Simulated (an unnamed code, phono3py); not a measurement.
# HgS (Cinnabar, P3_221): solver, mesh and scattering choices in phono3py

The second- and third-order constants of HgS (Cinnabar) come from an earlier supercell run; what does phono3py make of them?

Method: DFT PBE, scalar-relativistic, plane waves, PAW, in the first sound run; inputs show where later runs differ, in the unnamed code and phono3py 4.10.0.

Most raw output is cut from this account.

## (1) Set-up

Symmetry: P3_221, No. 154, trigonal system. The conventional cell has a = 4.465 Å, b = 4.465 Å, c = 9.759 Å, α = 90.00°, β = 90.00°, γ = 120.00°. Nearest to Hg lie 2 S at 2.37 Å. Nearest to S lie 2 Hg at 2.37 Å. Farther neighbours and most contacts between anions are not listed.

Structure file:

```cif
data_structure
_symmetry_space_group_name_H-M 'P3_221'
_symmetry_Int_Tables_number 154
_cell_length_a 4.4652
_cell_length_b 4.4652
_cell_length_c 9.7590
_cell_angle_alpha 90.000
_cell_angle_beta 90.000
_cell_angle_gamma 120.000
_cell_volume 168.51
loop_
_atom_site_label
_atom_site_type_symbol
_atom_site_symmetry_multiplicity
_atom_site_Wyckoff_symbol
_atom_site_fract_x
_atom_site_fract_y
_atom_site_fract_z
_atom_site_occupancy
Hg1 Hg 3 a 0.76933 0.00000 0.66667 1
S1 S 3 b 0.44677 0.00000 0.16667 1
```

## (2) Where the constants come from

input.yaml reads:

```yaml
crystal:
  lattice:
    - [4.4652019248, 0.0, 0.0]
    - [-2.2326009624, 3.8669782999, 0.0]
    - [0.0, 0.0, 9.7589512539]
  atoms:
    - { symbol: Hg, position: [0.7693256612, 0.0, 0.6666666667] }
    - { symbol: Hg, position: [0.0, 0.7693256612, 0.3333333333] }
    - { symbol: Hg, position: [0.2306743388, 0.2306743388, 0.0] }
    - { symbol: S, position: [0.4467747807, 0.0, 0.1666666667] }
    - { symbol: S, position: [0.0, 0.4467747807, 0.8333333333] }
    - { symbol: S, position: [0.5532252193, 0.5532252193, 0.5] }
kpoints:
  mp_grid: { grid: [6, 6, 2] }
hamiltonian:
  xc: pbe
scf:
  occupations: { method: fixed }
output:
  eigenvalues: true
phonons:
  method: fd
  dielectric: true
  supercell: [2, 2, 1]
  temperatures: { t_max: 1000, t_step: 50 }
  qpath:
    path:
      - [[0.0, 0.0, 0.0], [0.5, 0.0, 0.0], [0.33333333, 0.33333333, 0.0], [0.0, 0.0, 0.0], [0.0, 0.0, 0.5], [0.5, 0.0, 0.5], [0.33333333, 0.33333333, 0.5], [0.0, 0.0, 0.5]]
      - [[0.5, 0.0, 0.5], [0.5, 0.0, 0.0]]
      - [[0.33333333, 0.33333333, 0.0], [0.33333333, 0.33333333, 0.5]]
    npoints: 10
  third_order: { supercell: [2, 2, 1], pair_cutoff: 3.838 }
  lattice_thermal_conductivity:
    qmesh: [13, 13, 5]
    temperatures: [100.0, 150.0, 200.0, 300.0, 400.0, 500.0, 600.0, 800.0]
    isotope_mass_variance:
      - { species: Hg, variance: 6.525e-05 }
      - { species: S, variance: 0.0001651 }
```

On the command line:

```console
> dft run input.yaml --threads 18 --pin off --max-ram 92160MiB --backend cuda --events-out ev --progress --plain --runs-dir out --max-vram 78GiB
```

It took 1.8 min on 1 × NVIDIA GB200 with 18 threads of Arm Neoverse V2, shared host; peak memory 3.2 GiB; 20 min of CPU time.

This step gave:

| Property | Result |
| --- | --- |
| highest frequency | 360.3 cm⁻¹ |
| κ at 300 K (relaxation time) | 1.913 W/m/K |
| κ at 300 K (full solution) | 1.973 W/m/K |
| dipole term | run |
| third-order blocks | 168 |

## (3) Relaxation-time solution

The base run: each mode relaxes on its own with natural isotopes, and rates are split into normal and umklapp parts.

This step: DFT PBE, scalar-relativistic, plane waves, PAW; phono3py on the unnamed code's force constants (phono3py 4.10.0).

phono3py.yaml reads:

```yaml
phono3py:
  version: "4.10.0"
  frequency_unit_conversion_factor: 15.633302
  symmetry_tolerance: 1.00000e-05

physical_unit:
  atomic_mass: "AMU"
  length: "angstrom"

space_group:
  type: "P3_221"
  number: 154
  Hall_symbol: "P 32 2\""

primitive_matrix:
- [  1.000000000000000,  0.000000000000000,  0.000000000000000 ]
- [  0.000000000000000,  1.000000000000000,  0.000000000000000 ]
- [  0.000000000000000,  0.000000000000000,  1.000000000000000 ]

supercell_matrix:
- [   2,   0,   0 ]
- [   0,   2,   0 ]
- [   0,   0,   1 ]

# [primitive_cell block left out]
unit_cell:
  lattice:
  - [     4.465201924797706,     0.000000000000000,     0.000000000000000 ] # a
  - [    -2.232600962398853,     3.866978299901986,     0.000000000000000 ] # b
  - [     0.000000000000000,     0.000000000000000,     9.758951253899999 ] # c
  points:
  - symbol: Hg # 1
    coordinates: [  0.769325661200000,  0.000000000000000,  0.666666666666667 ]
    mass: 200.592000
    reduced_to: 1
  - symbol: Hg # 2
    coordinates: [  0.000000000000000,  0.769325661200000,  0.333333333333333 ]
    mass: 200.592000
    reduced_to: 2
  - symbol: Hg # 3
    coordinates: [  0.230674338800000,  0.230674338800000,  0.000000000000000 ]
    mass: 200.592000
    reduced_to: 3
  - symbol: S # 4
    coordinates: [  0.446774780700000,  0.000000000000000,  0.166666666666667 ]
    mass: 32.060000
    reduced_to: 4
  - symbol: S # 5
    coordinates: [  0.000000000000000,  0.446774780700000,  0.833333333333333 ]
    mass: 32.060000
    reduced_to: 5
  - symbol: S # 6
    coordinates: [  0.553225219300000,  0.553225219300000,  0.500000000000000 ]
    mass: 32.060000
    reduced_to: 6

# [supercell block left out]
phonon_supercell_matrix:
- [   2,   0,   0 ]
- [   0,   2,   0 ]
- [   0,   0,   1 ]

# [phonon_primitive_cell block left out]
# [phonon_supercell block left out]
nac:
  born_effective_charge:
  - # 1 (Hg)
    - [  0.925609239856292,  0.000000000000000,  0.000000000000000 ]
    - [  0.000000000000000,  1.883785317413608,  0.145232903355379 ]
    - [  0.000000000000000,  0.914338916638831,  2.049725641211024 ]
  - # 2 (Hg)
    - [  1.644241298024280,  0.414902412231582, -0.125775383771129 ]
    - [  0.414902412231582,  1.165153259245621, -0.072616451677690 ]
    - [ -0.791840729477970, -0.457169458319416,  2.049725641211024 ]
  - # 3 (Hg)
    - [  1.644241298024280, -0.414902412231582,  0.125775383771129 ]
    - [ -0.414902412231582,  1.165153259245621, -0.072616451677690 ]
    - [  0.791840729477970, -0.457169458319416,  2.049725641211024 ]
  - # 4 (S)
    - [ -1.339485540350419,  0.000000000000000,  0.000000000000000 ]
    - [  0.000000000000000, -1.469909016919481, -0.007623402417576 ]
    - [  0.000000000000000,  0.199573763225064, -2.049725641211025 ]
  - # 5 (S)
    - [ -1.437303147777216, -0.056475021979346,  0.006602060156892 ]
    - [ -0.056475021979346, -1.372091409492684,  0.003811701208788 ]
    - [ -0.172835948881766, -0.099786881612532, -2.049725641211026 ]
  - # 6 (S)
    - [ -1.437303147777216,  0.056475021979346, -0.006602060156892 ]
    - [  0.056475021979346, -1.372091409492684,  0.003811701208788 ]
    - [  0.172835948881766, -0.099786881612532, -2.049725641211025 ]
  dielectric_constant:
    - [  5.557940479232872,  0.000000000000000,  0.000000000000000 ]
    - [  0.000000000000000,  5.557940479232870,  0.000000000000000 ]
    - [  0.000000000000000,  0.000000000000000,  7.710251216933109 ]
  unit_conversion_factor: 14.399645
```

On the command line:

```console
> phono3py phono3py.yaml --mesh 13 13 5 --br --isotope --nu --ts 100 150 200 300 400 500 600 800
```

Run time: 5.5 s. Hardware: 8 threads of Arm Neoverse V1, shared host; peak memory 0.08 GiB; 35 s of CPU time.

Numbers from this step:

```yaml
kappa_at_300_k: 1.856 W/m/K
kappa_xx_yy_zz_at_300_k: 1.332, 1.332, 2.903 W/m/K
normal_share_of_three_phonon_scattering_at_300_k: 0.539
```

W/m/K. Kappa, by row:

```
T (K)      xx      yy     zz  yz  xz  xy
  100   4.082   4.082  8.046   0   0   0
  150   2.683   2.683  5.526   0   0   0
  200   2.003   2.003  4.239   0   0   0
  300   1.332   1.332  2.903   0   0   0
  400  0.9994  0.9994  2.209   0   0   0
  500     0.8     0.8  1.782   0   0   0
  600   0.667   0.667  1.494   0   0   0
  800  0.5008  0.5008  1.128   0   0   0
```

The lattice thermal conductivity by temperature:

| temperature (K) | xx (W/m/K) | zz (W/m/K) |
| --- | --- | --- |
| 100 | 4.08 | 8.05 |
| 150 | 2.68 | 5.53 |
| 200 | 2.00 | 4.24 |
| 300 | 1.33 | 2.90 |
| 400 | 0.999 | 2.21 |
| 500 | 0.8 | 1.78 |
| 600 | 0.667 | 1.49 |
| 800 | 0.501 | 1.13 |

Mean scattering rate at 300 K against frequency:

```csv
frequency (THz),normal (1/ps),umklapp (1/ps)
0.22,0.0146,0.00794
0.67,0.0204,0.0183
1.12,0.0325,0.0243
1.57,0.0742,0.0804
2.02,0.13,0.105
2.47,0.175,0.12
2.92,0.207,0.171
3.37,0.172,0.136
3.82,0.265,0.203
4.27,-,-
4.72,-,-
5.17,-,-
5.62,-,-
6.07,-,-
6.52,-,-
6.97,-,-
7.42,-,-
7.87,0.356,0
8.32,0.193,0.172
8.77,0.154,0.114
9.22,0.229,0.243
9.67,0.247,0.29
10.12,0.277,0.204
10.57,0.141,0.165
```

The base value at 300 K is 1.86 W/(m K).

The lattice thermal conductivity is 1.33 W/m/K at 300 K (xx), going as T^-1.0 above 200 K; 2.90 W/m/K at 300 K (zz), going as T^-1.0 above 200 K.

## (4) Two programs, one set of constants

This step: DFT PBE, scalar-relativistic, plane waves, PAW (unnamed code).

The unnamed code's figure includes its coherence part. Comparison, by row:

```
T (K)  unnamed RTA (W/m/K)  phono3py RTA (W/m/K)  difference (%)
  100               5.429                 5.403           -0.47
  150               3.667                 3.631           -0.99
  200               2.793                 2.748            -1.6
  300               1.913                 1.856           -2.98
  400               1.467                 1.403           -4.41
  500               1.199                 1.127           -5.95
  600               1.018                0.9427           -7.43
  800              0.7925                0.7099          -10.43
```

## (5) Without isotopes, third order supercell 2×2×1, supercell 2×2×1

Leaving out the isotope term shows how much the natural mass disorder scatters.

This step: DFT PBE, scalar-relativistic, plane waves, PAW; phono3py on the unnamed code's force constants (phono3py 4.10.0).

phono3py.yaml is that of step 3.

On the command line:

```console
> phono3py phono3py.yaml --mesh 13 13 5 --br --ts 100 150 200 300 400 500 600 800
```

The job ended after 4.4 s (8 threads; peak memory 0.08 GiB).

Numbers from this step:

```yaml
kappa_at_300_k: 1.906 W/m/K
kappa_xx_yy_zz_at_300_k: 1.349, 1.349, 3.02 W/m/K
```

W/m/K. Kappa, by row:

| T (K) | xx | yy | zz | yz | xz | xy |
| --- | --- | --- | --- | --- | --- | --- |
| 100 | 4.173 | 4.173 | 8.509 | 0 | 0 | 0 |
| 150 | 2.733 | 2.733 | 5.823 | 0 | 0 | 0 |
| 200 | 2.035 | 2.035 | 4.448 | 0 | 0 | 0 |
| 300 | 1.349 | 1.349 | 3.02 | 0 | 0 | 0 |
| 400 | 1.01 | 1.01 | 2.282 | 0 | 0 | 0 |
| 500 | 0.8069 | 0.8069 | 1.833 | 0 | 0 | 0 |
| 600 | 0.6721 | 0.6721 | 1.531 | 0 | 0 | 0 |
| 800 | 0.5038 | 0.5038 | 1.151 | 0 | 0 | 0 |

κ at 300 K goes from 1.86 in the base run to 1.91 W/(m K).

## (6) Another q-mesh, third order supercell 2×2×1, supercell 2×2×1

The q-mesh of the transport sums changes, with the same scattering terms.

phono3py.yaml is that of step 5.

On the command line:

```console
> phono3py phono3py.yaml --mesh 3 3 1 --br --isotope --ts 100 300 600
```

Wall time 0.53 s (8 threads); peak memory 0.07 GiB; 0.56 s of CPU time.

This step gave:

| Quantity | Value |
| --- | --- |
| κ at 300 K | 0.579 W/m/K |
| κ xx, yy, zz at 300 K | 0.6348, 0.6348, 0.4673 W/m/K |

W/m/K. Kappa, by row:

| T (K) | xx | yy | zz | yz | xz | xy |
| --- | --- | --- | --- | --- | --- | --- |
| 100 | 1.851 | 1.851 | 1.365 | 0 | 0 | 0 |
| 300 | 0.6348 | 0.6348 | 0.4673 | 0 | 0 | 0 |
| 600 | 0.3243 | 0.3243 | 0.2369 | 0 | 0 | 0 |

This mesh is too coarse for the transport sums: κ at 300 K comes out at 0.579 against 1.86 W/(m K) in the base run.

## (7) Another q-mesh, third order supercell 2×2×1, supercell 2×2×1 (run 2)

phono3py.yaml is that of step 6.

On the command line:

```console
> phono3py phono3py.yaml --mesh 5 5 3 --br --isotope --ts 100 300 600
```

Run time: 0.67 s. Hardware: 8 threads; peak memory 0.07 GiB.

This mesh is too coarse for the transport sums: κ at 300 K comes out at 1.41 against 1.86 W/(m K) in the base run.

## (8) Another q-mesh, third order supercell 2×2×1, supercell 2×2×1 (run 3)

phono3py.yaml is that of step 7.

On the command line:

```console
> phono3py phono3py.yaml --mesh 9 9 3 --br --isotope --ts 100 300 600
```

The job ended after 1.1 s (8 threads; peak memory 0.07 GiB).

W/m/K. Kappa, by row:

```csv
T (K),xx,yy,zz,yz,xz,xy
100,4.228,4.228,5.229,0,0,0
300,1.362,1.362,1.984,0,0,0
600,0.6803,0.6803,1.038,0,0,0
```

This mesh is too coarse for the transport sums: κ at 300 K comes out at 1.57 against 1.86 W/(m K) in the base run.

## (9) Another q-mesh, third order supercell 2×2×1, supercell 2×2×1 (run 4)

phono3py.yaml is that of step 8.

On the command line:

```console
> phono3py phono3py.yaml --mesh 11 11 5 --br --isotope --ts 100 300 600
```

Elapsed: 3.3 s, on 8 threads; peak memory 0.07 GiB.

κ at 300 K goes from 1.86 in the base run to 1.82 W/(m K).

## (10) Another q-mesh, third order supercell 2×2×1, supercell 2×2×1 (run 5)

phono3py.yaml is that of step 9.

On the command line:

```console
> phono3py phono3py.yaml --mesh 15 15 7 --br --isotope --ts 100 300 600
```

Run time: 16 s. Hardware: 8 threads; peak memory 0.09 GiB; 1.8 min of CPU time.

κ at 300 K goes from 1.86 in the base run to 1.85 W/(m K).

## (11) Another q-mesh, third order supercell 2×2×1, supercell 2×2×1 (run 6)

phono3py.yaml is that of step 10.

On the command line:

```console
> phono3py phono3py.yaml --mesh 19 19 7 --br --isotope --ts 100 300 600
```

Run time: 37 s. Hardware: 8 threads; peak memory 0.11 GiB; 4.5 min of CPU time.

κ at 300 K goes from 1.86 in the base run to 1.88 W/(m K).

## (12) Another q-mesh, third order supercell 2×2×1, supercell 2×2×1 (run 7)

phono3py.yaml is that of step 11.

On the command line:

```console
> phono3py phono3py.yaml --mesh 23 23 9 --br --isotope --ts 100 300 600
```

The job ended after 2 min (8 threads; peak memory 0.14 GiB).

W/m/K. Kappa, by row:

| T (K) | xx | yy | zz | yz | xz | xy |
| --- | --- | --- | --- | --- | --- | --- |
| 100 | 4.224 | 4.224 | 8.139 | 0 | 0 | 0 |
| 300 | 1.384 | 1.384 | 2.951 | 0 | 0 | 0 |
| 600 | 0.6934 | 0.6934 | 1.516 | 0 | 0 | 0 |

κ at 300 K goes from 1.86 in the base run to 1.91 W/(m K).

## (13) Mesh convergence

This step: DFT PBE, scalar-relativistic, plane waves, PAW (phono3py 4.10.0).

Series, by row:

```
 q mesh  kappa at 100 K (W/m/K)  kappa at 300 K (W/m/K)  kappa at 600 K (W/m/K)  seconds
  3x3x1                   1.689                   0.579                  0.2952     0.53
  5x5x3                    4.14                   1.413                  0.7183     0.67
  9x9x3                   4.562                   1.569                  0.7995     1.12
11x11x5                   5.306                   1.819                  0.9241     3.28
15x15x7                   5.364                   1.848                  0.9385    15.51
19x19x7                    5.44                   1.875                  0.9519    36.53
23x23x9                   5.529                   1.906                  0.9676    118.3
```

## (14) Boundary scattering, third order supercell 2×2×1, supercell 2×2×1

A boundary term v/L is added to each rate, a simple model of grains or a thin sample.

This step: DFT PBE, scalar-relativistic, plane waves, PAW; phono3py on the unnamed code's force constants (phono3py 4.10.0).

phono3py.yaml is that of step 12.

On the command line:

```console
> phono3py phono3py.yaml --mesh 13 13 5 --br --isotope --boundary-mfp 0.01 --ts 100 150 200 300 400 500 600 800
```

The job ended after 5.3 s (8 threads; peak memory 0.09 GiB).

Numbers from this step:

```
κ at 300 K            : 0.6561 W/m/K
κ xx, yy, zz at 300 K : 0.3707, 0.3707, 1.227 W/m/K
```

W/m/K. Kappa, by row:

```
T (K)      xx      yy      zz  yz  xz  xy
  100  0.5182  0.5182   1.595   0   0   0
  150  0.4757  0.4757   1.541   0   0   0
  200   0.435   0.435   1.438   0   0   0
  300  0.3707  0.3707   1.227   0   0   0
  400  0.3244  0.3244   1.059   0   0   0
  500  0.2897  0.2897  0.9308   0   0   0
  600  0.2626  0.2626  0.8308   0   0   0
  800  0.2228  0.2228  0.6858   0   0   0
```

κ at 300 K goes from 1.86 in the base run to 0.656 W/(m K).

## (15) Boundary scattering, third order supercell 2×2×1, supercell 2×2×1 (run 2)

phono3py.yaml is that of step 14.

On the command line:

```console
> phono3py phono3py.yaml --mesh 13 13 5 --br --isotope --boundary-mfp 0.1 --ts 100 150 200 300 400 500 600 800
```

Run time: 5.3 s. Hardware: 8 threads; peak memory 0.09 GiB.

Numbers from this step:

```
κ at 300 K            : 1.366 W/m/K
κ xx, yy, zz at 300 K : 0.896, 0.896, 2.305 W/m/K
```

κ at 300 K goes from 1.86 in the base run to 1.37 W/(m K).

## (16) Direct solution of the linearised equation, third order supercell 2×2×1, supercell 2×2×1

Solving the linearised equation directly keeps the heat that normal processes pass on between modes; it is dearer, so the mesh may be smaller.

phono3py.yaml is that of step 15.

On the command line:

```console
> phono3py phono3py.yaml --mesh 13 13 5 --lbte --isotope --ts 100 300 600
```

Elapsed: 7.4 min, on 8 threads; peak memory 0.75 GiB.

This step gave:

- κ at 300 K: 1.909 W/m/K
- κ xx, yy, zz at 300 K: 1.388, 1.388, 2.953 W/m/K

W/m/K. Kappa, by row:

| T (K) | xx | yy | zz | yz | xz | xy | RTA mean |
| --- | --- | --- | --- | --- | --- | --- | --- |
| 100 | 4.222 | 4.222 | 8.208 | 0 | 0 | 0 | 5.403 |
| 300 | 1.388 | 1.388 | 2.953 | 0 | 0 | 0 | 1.856 |
| 600 | 0.696 | 0.696 | 1.516 | 0 | 0 | 0 | 0.9426 |

κ at 300 K goes from 1.86 in the base run to 1.91 W/(m K).

## (17) Adding coherences, third order supercell 2×2×1, supercell 2×2×1

Close branches can carry heat by tunnelling between them, which the particle picture leaves out.

phono3py.yaml is that of step 16.

On the command line:

```console
> phono3py phono3py.yaml --mesh 13 13 5 --br --isotope --tt smm19 --ts 100 150 200 300 400 500 600 800
```

Wall time 5.5 s (8 threads); peak memory 0.09 GiB; 34 s of CPU time.

This step gave:

```yaml
kappa_at_300_k: 1.914 W/m/K
kappa_xx_yy_zz_at_300_k: 1.356, 1.356, 3.029 W/m/K
```

W/m/K. Kappa, by row:

```csv
T (K),xx,yy,zz,yz,xz,xy,intra mean,inter mean
100,4.095,4.095,8.1,0,0,0,5.403,0.02697
150,2.699,2.699,5.603,0,0,0,3.631,0.03662
200,2.022,2.022,4.337,0,0,0,2.748,0.04502
300,1.356,1.356,3.029,0,0,0,1.856,0.05784
400,1.027,1.027,2.354,0,0,0,1.402,0.06701
500,0.8319,0.8319,1.94,0,0,0,1.127,0.07396
600,0.7027,0.7027,1.661,0,0,0,0.9426,0.07951
800,0.5432,0.5432,1.308,0,0,0,0.71,0.08806
```

κ at 300 K goes from 1.86 in the base run to 1.91 W/(m K).

## (18) Gaussian smearing, third order supercell 2×2×1, supercell 2×2×1

A Gaussian replaces the tetrahedron method for energy conservation; its width must match the mesh.

phono3py.yaml is that of step 17.

On the command line:

```console
> phono3py phono3py.yaml --mesh 13 13 5 --br --isotope --sigma 0.03 --ts 100 300 600
```

The job ended after 5.2 s (8 threads; peak memory 0.09 GiB).

Numbers from this step:

```yaml
kappa_at_300_k: 1.861 W/m/K
kappa_xx_yy_zz_at_300_k: 1.337, 1.337, 2.909 W/m/K
```

W/m/K. Kappa, by row:

```
T (K)      xx      yy     zz  yz  xz  xy
  100   4.086   4.086  8.057   0   0   0
  300   1.337   1.337  2.909   0   0   0
  600  0.6699  0.6699  1.497   0   0   0
```

With a width of 0.03 THz κ at 300 K is 1.86 W/(m K), +0.3 % from the tetrahedron value.

## (19) Gaussian smearing, third order supercell 2×2×1, supercell 2×2×1 (run 2)

phono3py.yaml is that of step 18.

On the command line:

```console
> phono3py phono3py.yaml --mesh 13 13 5 --br --isotope --sigma 0.2 --ts 100 300 600
```

Wall time 5.1 s (8 threads); peak memory 0.09 GiB; 33 s of CPU time.

This step gave:

| Property | Result |
| --- | --- |
| κ at 300 K | 1.882 W/m/K |
| κ xx, yy, zz at 300 K | 1.407, 1.407, 2.831 W/m/K |

W/m/K. Kappa, by row:

```
T (K)      xx      yy     zz  yz  xz  xy
  100   4.346   4.346  7.892   0   0   0
  300   1.407   1.407  2.831   0   0   0
  600  0.7029  0.7029  1.449   0   0   0
```

With a width of 0.2 THz κ at 300 K is 1.88 W/(m K), +1.4 % from the tetrahedron value.

## (20) Two-phonon phase space, third order supercell 2×2×1, supercell 2×2×1

The two-phonon density of states counts the channels open to a mode, without matrix elements.

phono3py.yaml is that of step 19.

On the command line:

```console
> phono3py phono3py.yaml --mesh 19 19 7 --jdos --gp 0 --num-freq-points 80
```

Wall time 0.76 s (8 threads); peak memory 0.13 GiB.

Joint density of states at Gamma against frequency; read off at these points:

| frequency (THz) | absorption class (1/THz) | decay class (1/THz) |
| --- | --- | --- |
| 0.00 | 0 | 0 |
| 0.27 | 106 | 0.0741 |
| 0.82 | 67.5 | 1.40 |
| 1.37 | 59.8 | 11.0 |
| 2.20 | 46.3 | 32.3 |
| 3.02 | 1.92 | 27.1 |
| 3.85 | 0 | 33.3 |
| 4.40 | 0 | 42.3 |
| 5.22 | 21.3 | 18.5 |
| 5.50 | 25.5 | 17.5 |
| 6.05 | 14.1 | 9.95 |
| 6.87 | 39.4 | 4.41 |
| 7.42 | 39.6 | 0 |
| 7.69 | 71.3 | 0 |
| 8.24 | 28.7 | 0.106 |
| 9.07 | 26.0 | 9.3 |
| 9.62 | 22.3 | 35.9 |
| 10.44 | 0.121 | 41.7 |
| 11.27 | 0 | 54.1 |
| 12.09 | 0 | 40.8 |
| 12.64 | 0 | 16.3 |
| 13.47 | 0 | 15.9 |
| 14.29 | 0 | 0 |
| 14.84 | 0 | 0 |
| 15.66 | 0 | 0 |
| 16.49 | 0 | 0.553 |
| 17.31 | 0 | 9.58 |
| 17.86 | 0 | 6.64 |
| 18.69 | 0 | 9.88 |
| 19.51 | 0 | 6.68 |
| 20.34 | 0 | 9.62 |
| 20.89 | 0 | 4.94 |
| 21.71 | 0 | 0 |

Distinct peaks of the joint density of states at Gamma (absorption class) stand at 0.27 and 7.69 THz; the one at 0.27 THz is strongest.

(Part 1 of 2 ends here.)

[Logs are printed without paths, hosts, clocks, repeated set-up lines and the standing remarks that a program may print on its own settings, such as how far it seeks lower states.]

[Hosts, paths, dates, database ids (printed as entryN), source tags and the programs' standing remarks are cut or masked in the printed files.]

[A step with changed settings may run another functional than the one named; its input shows which.]
